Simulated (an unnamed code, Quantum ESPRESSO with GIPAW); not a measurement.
# Working through the 1H shielding tensor of C2H2O

A GIPAW calculation (PBEsol, plane-wave PAW, Quantum ESPRESSO with GIPAW in a patched development version; no macroscopic shape term) gives this shielding tensor, in ppm and Cartesian axes, for one H site of C2H2O (atom 15; bound to C; site symmetry 1):

```
     23.034       -3.066        3.859
     -2.065       19.833       -1.361
      3.569       -2.329       21.532
```

The cell is the P-1 form of a database entry, atoms relaxed, static and at 0 K.

Reference lines, from the same functional and files: 1H: δ = (29.71 − σ) / 1.204, zero at TMS, fitted to 11 measured values, from Ca(BH4)2, Ca(OH)2, CsH2PO4, LiBH4, LiH, MgH2, NaH, NaOH and NH4H2PO4, with a scatter of 0.61 ppm r.m.s., with σ taken with the shape term of a sphere (6.1 ppm here). Kinds of site that fitted badly were split off after the misses were seen, so the scatter is that of the points kept.

**Task.** Find the isotropic shielding, the principal values, span and skew, and the reduced anisotropy and asymmetry, and turn them into shifts.

1. The isotropic value is a third of the trace: (23.034 + 19.833 + 21.532) / 3 = 21.47 ppm.

2. Line positions depend to first order on the symmetric part alone, (σ + σᵀ)/2. The antisymmetric part, at most 0.50 ppm here, drops out. Less the isotropic value, the symmetric part is

```
      1.568       -2.566        3.714
     -2.566       -1.633       -1.845
      3.714       -1.845        0.066
```

3. For this traceless matrix D, let p = tr(D²)/6 = 8.781 and q = det(D)/2 = 25.88. With φ = arccos(q / p^(3/2)) / 3 = 2.03°, the eigenvalues are 2√p cos(φ + 120°·m): 5.92, -2.78 and -3.14. So σ11 = 18.32, σ22 = 18.69 and σ33 = 27.39 ppm.

4. Span Ω = σ33 − σ11 = 9.07 ppm. Skew κ = 3(σ_iso − σ22)/Ω = 0.92.

5. In the Haeberlen order, zz is the value farthest from σ_iso (27.39), yy the nearest (18.69). The reduced anisotropy is σ_zz − σ_iso = 5.92 ppm and η = (σ_yy − σ_xx)/(σ_zz − σ_iso) = 0.06.

6. On the shift scale δ = (29.71 − σ − 6.12) / 1.204: δ_iso = 1.76 ppm, δ11 = 4.37, δ22 = 4.07, δ33 = -3.16 ppm. From the shielding alone, a static powder pattern of a rigid site has its edges at δ11 and δ33 and its peak at δ22; dipolar couplings among these abundant spins would blur it. The line's scatter, 0.61 ppm, is the least error to expect on δ_iso. The slope was fitted to isotropic values, so its use on principal values is an assumption. The sphere's term is a rough estimate taken as isotropic; its anisotropy can move the principal values by a few ppm, most in hexagonal and trigonal cells, where this build's susceptibility is unreliable.

Wall times in the study that this comes from, which may hold more runs than are used here (PBEsol, H2C2O, 20 atoms, k-mesh 4×3×3, cutoff 55 Ry), all on 4 MPI ranks of Arm Neoverse V1, shared host:

| program | run | wall time |
| --- | --- | --- |
| Quantum ESPRESSO | SCF | 100 s |
| Quantum ESPRESSO's gipaw.x | NMR shieldings | 19 min |

Each time is that of one step. Some steps read the files of earlier runs, which need not all be listed here.

[Banner, clock, file and message-heading lines were taken out of the pw.x and gipaw.x logs.]

[Logs are printed without paths, hosts, clocks, repeated set-up lines and the standing remarks that a program may print on its own settings, such as how far it seeks lower states.]

[Hosts, paths, dates, database ids (printed as entryN), source tags and the programs' standing remarks are cut or masked in the printed files.]

[This study's Quantum ESPRESSO runs used a patched development version (8.0dev).]
